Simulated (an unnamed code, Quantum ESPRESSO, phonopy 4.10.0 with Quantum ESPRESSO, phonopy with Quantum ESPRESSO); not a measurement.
# CaS (Oldhamite): what a setting does to phonons from forces

Wanted: convergence of finite-displacement phonons of CaS (Oldhamite).

Method: DFT PBE, scalar-relativistic, plane waves, PseudoDojo norm-conserving pseudopotentials (first level), in Quantum ESPRESSO 7.5.

Most raw output is cut from this account.

The database entry behind the starting cell differs from later determinations by our own check (0.1 to 0.3 % short, probably kX units), so it need not match the best structure at ambient conditions.

**1. Set-up**

It takes space group Fm-3m (No. 225, cubic). The conventional cell has a = 5.686 Å, b = 5.686 Å, c = 5.686 Å, α = 90.00°, β = 90.00°, γ = 90.00°. Nearest to Ca lie 6 S at 2.84 Å. S has 6 Ca at 2.84 Å nearest. Farther neighbours and most contacts between anions are not listed.

As a file:

```cif
data_structure
_symmetry_space_group_name_H-M 'Fm-3m'
_symmetry_Int_Tables_number 225
_cell_length_a 5.6860
_cell_length_b 5.6860
_cell_length_c 5.6860
_cell_angle_alpha 90.000
_cell_angle_beta 90.000
_cell_angle_gamma 90.000
_cell_volume 183.83
loop_
_atom_site_label
_atom_site_type_symbol
_atom_site_symmetry_multiplicity
_atom_site_Wyckoff_symbol
_atom_site_fract_x
_atom_site_fract_y
_atom_site_fract_z
_atom_site_occupancy
Ca1 Ca 4 a 0.00000 0.00000 0.00000 1
S1 S 4 b 0.00000 0.50000 0.00000 1
```

**2. A first look**

A cheap run with smearing and empty bands tells whether the crystal has a gap, which sets the smearing width and the k meshes later on.

This step: DFT PBE, scalar-relativistic, plane waves, PAW; PAW set soft_1 (unnamed code).

Contents of input.yaml:

```yaml
crystal:
  lattice:
    - [-2.843, 0.0, 2.843]
    - [0.0, 2.843, 2.843]
    - [-2.843, 2.843, 0.0]
  atoms:
    - { symbol: Ca, position: [0.0, 0.0, 0.0] }
    - { symbol: S, position: [0.5, 0.5, 0.5] }
kpoints:
  mp_grid: { grid: [6, 6, 6] }
hamiltonian:
  xc: pbe
  pseudopotentials: { kind: paw, paw: { folder: soft_1 } }
scf:
  occupations: { method: gaussian, width: 0.1 }
output:
  forces: true
  stress: true
  eigenvalues: true
```

Started as:

```
dft run input.yaml --threads 2 --pin off --max-ram 5120MiB --backend cpu --events-out ev --progress --plain --runs-dir out
```

It took 0.72 s on 2 threads of Arm Neoverse V1, shared host; peak memory 0.25 GiB.

Numbers from this step:

```
pressure          : 0.7963 GPa
gap on the k-mesh : 2.350 eV
volume per atom   : 22.98 Å³
```

A gap of 2.3 eV opens on this mesh, so the crystal is taken as an insulator; the start stands at 0.80 GPa.

**3. Relaxing the cell, Quantum ESPRESSO PBE**

A level has its own equilibrium cell, which is sought here. Plane waves with PseudoDojo NC potentials: the basis doesn't move with the atoms and converges with the cutoff.

This step: DFT PBE, scalar-relativistic, plane waves, PseudoDojo norm-conserving pseudopotentials (Quantum ESPRESSO 7.5).

Contents of relax.py:

```python
import os
import numpy as np
from ase.io import read, write
from ase.calculators.espresso import Espresso, EspressoProfile
from ase.constraints import FixSymmetry
from ase.optimize import BFGS
from ase.filters import FrechetCellFilter

def calculator(label):
    return Espresso(profile=EspressoProfile(command='mpirun -n 2 pw.x -nk 2', pseudo_dir=os.path.abspath('pseudo')), directory=label,
                    pseudopotentials={'Ca': 'Ca.upf', 'S': 'S.upf'}, kpts=(8, 8, 8),
                    input_data=dict(ecutwfc=71.0, ecutrho=284.0, occupations='smearing', smearing='gaussian', degauss=0.002, conv_thr=1e-10,
                                    mixing_beta=0.7, electron_maxstep=200, tprnfor=True, tstress=True))

atoms = read('POSCAR')
atoms.set_constraint(FixSymmetry(atoms, symprec=1e-3))
atoms.calc = calculator('relax')
opt = BFGS(FrechetCellFilter(atoms), trajectory='relax.traj')
if not opt.run(fmax=0.002, steps=80):
    raise RuntimeError('relaxation not converged')
print('cell', atoms.cell.cellpar().round(4), 'volume per atom', round(atoms.get_volume() / len(atoms), 4))
```

Contents of POSCAR:

```
Ca S 
 1.0000000000000000
    -2.8430000000000000    0.0000000000000000    2.8430000000000000
     0.0000000000000000    2.8430000000000000    2.8430000000000000
    -2.8430000000000000    2.8430000000000000    0.0000000000000000
 Ca  S  
   1   1
Direct
 -0.0000000000000000  0.0000000000000000 -0.0000000000000000
  0.5000000000000000  0.5000000000000000  0.5000000000000000
```

Started as:

```
python relax.py
```

The steps of the relaxation:

```tsv
step	energy less that of the first step (eV)	volume (Å³)
1	0.0000	45.96
2	-0.0004	46.06
3	-0.0013	46.54
```

```tsv
conventional cell, symmetrised	before	after	change
a (Å)	5.686	5.710	+0.4 %
b (Å)	5.686	5.710	+0.4 %
c (Å)	5.686	5.710	+0.4 %
volume (Å³/atom)	22.98	23.27	+1.3 %
```

Final coordinates:

```xyz
2
Lattice="-2.8549 0.0000 2.8549 0.0000 2.8549 2.8549 -2.8549 2.8549 0.0000" Properties=species:S:1:pos:R:3 pbc="T T T"
Ca    0.0000    0.0000    0.0000
S    -2.8549    2.8549    2.8549
```

Numbers from this step:

```yaml
volume_per_atom: 23.27 Å³
```

The cutoff is raised for this step, since the stress converges more slowly than the forces and a low one would shrink the cell.

**4. Displaced cells, k mesh 11×11×11**

At the zone centre all cells move alike, so single atoms of the unit cell are moved, by 0.02 Å along the few directions that symmetry leaves unlike.

Contents of forces.py:

```python
import os
import numpy as np
from ase.io import read, write
from ase.calculators.espresso import Espresso, EspressoProfile
from glob import glob

def calculator(label):
    return Espresso(profile=EspressoProfile(command='mpirun -n 2 pw.x -nk 2', pseudo_dir=os.path.abspath('pseudo')), directory=label,
                    pseudopotentials={'Ca': 'Ca.upf', 'S': 'S.upf'}, kpts=(11, 11, 11),
                    input_data=dict(ecutwfc=56.0, ecutrho=224.0, occupations='smearing', smearing='gaussian', degauss=0.002, conv_thr=1e-10,
                                    mixing_beta=0.7, electron_maxstep=200, tprnfor=True, tstress=False))

forces = []
for name in sorted(glob('POSCAR-*')):
    atoms = read(name, format='vasp')
    atoms.calc = calculator(name.replace('POSCAR', 'disp'))
    forces.append(atoms.get_forces())
    print(name, 'energy', round(atoms.get_potential_energy(), 6), 'eV  largest force', round(float(abs(forces[-1]).max()), 5), 'eV/A', flush=True)
np.save('forces.npy', np.array(forces))
```

Contents of POSCAR:

```
Ca S 
 1.0000000000000000
    -2.8548681000000014    0.0000000000000000    2.8548681000000031
     0.0000000000000000    2.8548681000000027    2.8548681000000027
    -2.8548681000000014    2.8548681000000031    0.0000000000000000
 Ca  S  
   1   1
Direct
  0.0000000000000000  0.0000000000000000 -0.0000000000000000
  0.5000000000000000  0.4999999999999999  0.5000000000000000
```

Contents of displace.py:

```python
import phonopy
from phonopy.interface.calculator import read_crystal_structure, write_supercells_with_displacements

cell, info = read_crystal_structure('POSCAR', interface_mode='vasp')
ph = phonopy.Phonopy(cell, supercell_matrix=[1, 1, 1], primitive_matrix='P')
ph.generate_displacements(distance=0.02)
write_supercells_with_displacements('vasp', ph.supercell, ph.supercells_with_displacements)
ph.save('phonopy_disp.yaml')
print(len(ph.supercells_with_displacements), 'displaced supercells of', len(ph.supercell), 'atoms')
```

Started as:

```
python displace.py
python forces.py
```

The largest force component is 0.043 eV/Å.

**5. From forces to phonons, k mesh 11×11×11**

Forces over shifts give the constants, symmetry fills in the rest, and the drift of the forces is removed so that the acoustic modes vanish at Γ.

Contents of phonons.py:

```python
import numpy as np
import phonopy

ph = phonopy.load('phonopy_disp.yaml', produce_fc=False, is_nac=False)
f = np.load('forces.npy')
ph.forces = f - f.mean(axis=1, keepdims=True)
ph.produce_force_constants()
ph.symmetrize_force_constants()
ph.run_qpoints([[0, 0, 0]])
print('THz', np.round(ph.qpoints.frequencies[0], 3))
ph.set_irreps([0, 0, 0], degeneracy_tolerance=0.05)
ph.show_irreps()
```

Started as:

```
python phonons.py
```

Numbers from this step:

```yaml
highest_optical_zone_centre_mode_no_lo_to_term: 215.1 cm⁻¹
lowest_optical_zone_centre_mode: 215.1 cm⁻¹
```

No LO-TO term; unit eigenvectors of the mass-weighted matrix. Modes at Γ, with each element's share of the kinetic energy:

```tsv
mode	frequency (cm⁻¹)	symmetry	Ca %	S %
1	0.0	T1u	56	44
2	0.0	T1u	56	44
3	0.0	T1u	56	44
4	215.1	T1u	44	56
5	215.1	T1u	44	56
6	215.1	T1u	44	56
```

Displacements in mode 4 (215.1 cm⁻¹), the largest set to 1:
```
Ca1  0.00  0.00 -0.80
S2   0.00  0.00  1.00
```

The lowest optical mode at Γ lies at 215 cm⁻¹.

**6. Displaced cells, k mesh 3×3×3**

Forces are sums over the zone, so the k mesh is scanned at a fixed cell.

Changes to forces.py since step 4:

```diff
@@ -8,3 +8,3 @@
     return Espresso(profile=EspressoProfile(command='mpirun -n 2 pw.x -nk 2', pseudo_dir=os.path.abspath('pseudo')), directory=label,
-                    pseudopotentials={'Ca': 'Ca.upf', 'S': 'S.upf'}, kpts=(11, 11, 11),
+                    pseudopotentials={'Ca': 'Ca.upf', 'S': 'S.upf'}, kpts=(3, 3, 3),
                     input_data=dict(ecutwfc=56.0, ecutrho=224.0, occupations='smearing', smearing='gaussian', degauss=0.002, conv_thr=1e-10,
```

POSCAR is that of step 4.

displace.py is that of step 4.

Started as:

```
python displace.py
python forces.py
```

The largest force component is 0.036 eV/Å.

**7. From forces to phonons, k mesh 3×3×3**

phonons.py is that of step 5.

Started as:

```
python phonons.py
```

The highest optical mode goes from 215 cm⁻¹ in the first run to 198 cm⁻¹ in the same cell.

**8. Side by side: Quantum ESPRESSO PBE PseudoDojo 56 (own cell), k 11x11x11 and Quantum ESPRESSO PBE PseudoDojo 56, k 3x3x3**

Both runs label their modes, so like is set beside like.

Worked out from the results:

| Property | Result |
| --- | --- |
| root-mean-square difference | 16.84 cm⁻¹ |
| largest difference | 16.84 cm⁻¹ |

Optical modes, paired by symmetry label. Frequencies side by side, by row:

```tsv
q (reciprocal lattice)	mode	Quantum ESPRESSO PBE PseudoDojo 56 (own cell), k 11x11x11 (cm⁻¹)	Quantum ESPRESSO PBE PseudoDojo 56, k 3x3x3 (cm⁻¹)
0 0 0	4	215.1	198.2
0 0 0	5	215.1	198.2
0 0 0	6	215.1	198.2
```

The largest difference on the solved modes is 16.8 cm⁻¹, 7.8 % of the first level's highest frequency, on a mode that goes from 215 to 198 cm⁻¹.

**9. Displaced cells, k mesh 4×4×4**

Changes to forces.py since step 6:

```diff
@@ -8,3 +8,3 @@
     return Espresso(profile=EspressoProfile(command='mpirun -n 2 pw.x -nk 2', pseudo_dir=os.path.abspath('pseudo')), directory=label,
-                    pseudopotentials={'Ca': 'Ca.upf', 'S': 'S.upf'}, kpts=(3, 3, 3),
+                    pseudopotentials={'Ca': 'Ca.upf', 'S': 'S.upf'}, kpts=(4, 4, 4),
                     input_data=dict(ecutwfc=56.0, ecutrho=224.0, occupations='smearing', smearing='gaussian', degauss=0.002, conv_thr=1e-10,
```

POSCAR is that of step 6.

displace.py is that of step 6.

Started as:

```
python displace.py
python forces.py
```

The largest force component is 0.041 eV/Å.

**10. From forces to phonons, k mesh 4×4×4**

phonons.py is that of step 7.

Started as:

```
python phonons.py
```

The highest optical mode goes from 215 cm⁻¹ in the first run to 211 cm⁻¹ in the same cell.

**11. Side by side: Quantum ESPRESSO PBE PseudoDojo 56 (own cell), k 11x11x11 and Quantum ESPRESSO PBE PseudoDojo 56, k 4x4x4**

Worked out from the results:

| Property | Result |
| --- | --- |
| root-mean-square difference | 3.76 cm⁻¹ |
| largest difference | 3.76 cm⁻¹ |

Optical modes, paired by symmetry label. Frequencies side by side, by row:

```tsv
q (reciprocal lattice)	mode	Quantum ESPRESSO PBE PseudoDojo 56 (own cell), k 11x11x11 (cm⁻¹)	Quantum ESPRESSO PBE PseudoDojo 56, k 4x4x4 (cm⁻¹)
0 0 0	4	215.1	211.3
0 0 0	5	215.1	211.3
0 0 0	6	215.1	211.3
```

The largest difference on the solved modes is 3.8 cm⁻¹, 1.7 % of the first level's highest frequency, on a mode that goes from 215 to 211 cm⁻¹.

**12. Displaced cells, k mesh 6×6×6**

Changes to forces.py since step 9:

```diff
@@ -8,3 +8,3 @@
     return Espresso(profile=EspressoProfile(command='mpirun -n 2 pw.x -nk 2', pseudo_dir=os.path.abspath('pseudo')), directory=label,
-                    pseudopotentials={'Ca': 'Ca.upf', 'S': 'S.upf'}, kpts=(4, 4, 4),
+                    pseudopotentials={'Ca': 'Ca.upf', 'S': 'S.upf'}, kpts=(6, 6, 6),
                     input_data=dict(ecutwfc=56.0, ecutrho=224.0, occupations='smearing', smearing='gaussian', degauss=0.002, conv_thr=1e-10,
```

POSCAR is that of step 9.

displace.py is that of step 9.

Started as:

```
python displace.py
python forces.py
```

The largest force component is 0.043 eV/Å.

**13. From forces to phonons, k mesh 6×6×6**

phonons.py is that of step 10.

Started as:

```
python phonons.py
```

The highest optical mode goes from 215.1 cm⁻¹ in the first run to 214.8 cm⁻¹ in the same cell.

**14. Side by side: Quantum ESPRESSO PBE PseudoDojo 56 (own cell), k 11x11x11 and Quantum ESPRESSO PBE PseudoDojo 56, k 6x6x6**

Modes are paired by rank here, not by symmetry.

Worked out from the results:

```yaml
root_mean_square_difference: 0.26 cm⁻¹
largest_difference: 0.26 cm⁻¹
```

Mode numbers are those of the first run; the acoustic modes at Γ are left out. Frequencies side by side, by row:

```tsv
q (reciprocal lattice)	mode	Quantum ESPRESSO PBE PseudoDojo 56 (own cell), k 11x11x11 (cm⁻¹)	Quantum ESPRESSO PBE PseudoDojo 56, k 6x6x6 (cm⁻¹)
0 0 0	4	215.1	214.8
0 0 0	5	215.1	214.8
0 0 0	6	215.1	214.8
```

The largest difference on the solved modes is 0.26 cm⁻¹, 0.12 % of the first level's highest frequency.

**15. Forces on displaced atoms, k mesh 8×8×8**

Changes to forces.py since step 12:

```diff
@@ -8,3 +8,3 @@
     return Espresso(profile=EspressoProfile(command='mpirun -n 2 pw.x -nk 2', pseudo_dir=os.path.abspath('pseudo')), directory=label,
-                    pseudopotentials={'Ca': 'Ca.upf', 'S': 'S.upf'}, kpts=(6, 6, 6),
+                    pseudopotentials={'Ca': 'Ca.upf', 'S': 'S.upf'}, kpts=(8, 8, 8),
                     input_data=dict(ecutwfc=56.0, ecutrho=224.0, occupations='smearing', smearing='gaussian', degauss=0.002, conv_thr=1e-10,
```

POSCAR is that of step 12.

displace.py is that of step 12.

Started as:

```
python displace.py
python forces.py
```

The largest force component is 0.043 eV/Å.

**16. Force constants by phonopy, k mesh 8×8×8**

phonons.py is that of step 13.

Started as:

```
python phonons.py
```

The highest optical mode goes from 215.1 cm⁻¹ in the first run to 215.1 cm⁻¹ in the same cell.

**17. The two compared: Quantum ESPRESSO PBE PseudoDojo 56 (own cell), k 11x11x11 and Quantum ESPRESSO PBE PseudoDojo 56, k 8x8x8**

Numbers from this step:

```
root-mean-square difference : 0.04 cm⁻¹
largest difference          : 0.04 cm⁻¹
```

Mode numbers are those of the first run; the acoustic modes at Γ are left out. Frequencies side by side, by row:

```tsv
q (reciprocal lattice)	mode	Quantum ESPRESSO PBE PseudoDojo 56 (own cell), k 11x11x11 (cm⁻¹)	Quantum ESPRESSO PBE PseudoDojo 56, k 8x8x8 (cm⁻¹)
0 0 0	4	215.1	215.1
0 0 0	5	215.1	215.1
0 0 0	6	215.1	215.1
```

The largest difference on the solved modes is 0.04 cm⁻¹, 0.019 % of the first level's highest frequency.

**18. The ladder**

Results are set side by side.

Optical modes at the zone centre, no LO-TO term. Levels:

```tsv
level	volume (Å³/atom)	highest (cm⁻¹)	median (cm⁻¹)	lowest optical (cm⁻¹)	imaginary modes
Quantum ESPRESSO PBE PseudoDojo 56 (own cell), k 11x11x11	23.27	215.1	215.1	215.1	0
Quantum ESPRESSO PBE PseudoDojo 56, k 3x3x3	23.27	198.2	198.2	198.2	0
Quantum ESPRESSO PBE PseudoDojo 56, k 4x4x4	23.27	211.3	211.3	211.3	0
Quantum ESPRESSO PBE PseudoDojo 56, k 6x6x6	23.27	214.8	214.8	214.8	0
Quantum ESPRESSO PBE PseudoDojo 56, k 8x8x8	23.27	215.1	215.1	215.1	0
```

The highest mode spans 198.2 to 215.1 cm⁻¹ over the rows.

**19. Summary of results**

```yaml
space_group_after_relaxation: Fm-3m
highest_and_lowest_optical_mode_quantum_espresso_pbe_pseudodojo_56_own_cell_k_11x11x11: 215 and 215 cm⁻¹
highest_and_lowest_optical_mode_quantum_espresso_pbe_pseudodojo_56_k_3x3x3: 198 and 198 cm⁻¹
highest_and_lowest_optical_mode_quantum_espresso_pbe_pseudodojo_56_k_4x4x4: 211 and 211 cm⁻¹
highest_and_lowest_optical_mode_quantum_espresso_pbe_pseudodojo_56_k_6x6x6: 215 and 215 cm⁻¹
highest_and_lowest_optical_mode_quantum_espresso_pbe_pseudodojo_56_k_8x8x8: 215 and 215 cm⁻¹
highest_optical_zone_centre_mode_no_lo_to_term_first_level: 215.1 cm⁻¹
```

Of the settings tried, k 6x6x6 and k 8x8x8 hold all modes within 2 cm⁻¹ of the first run, whose highest mode lies at 215 cm⁻¹. With Quantum ESPRESSO PBE the optical modes of CaS (Oldhamite) at the zone centre lie at 215 cm⁻¹, so it is stable at Γ. Without the LO-TO term the highest polar mode is the transverse one. No row of the table has an imaginary mode at the zone centre; other wavevectors were not solved. Against the first run, k 8x8x8 comes nearest (0.0 cm⁻¹ at most) and k 3x3x3 is farthest (16.8 cm⁻¹). The first run is the reference of this series, not a converged limit; all members share its relaxed cell. These are harmonic frequencies at zero temperature: anharmonic shifts and linewidths and thermal expansion are left out.

[Host names and launcher messages were left out of these logs when they were recorded.]

[Logs are printed without paths, hosts, clocks, repeated set-up lines and the standing remarks that a program may print on its own settings, such as how far it seeks lower states.]

[Hosts, paths, dates, database ids (printed as entryN), source tags and the programs' standing remarks are cut or masked in the printed files.]
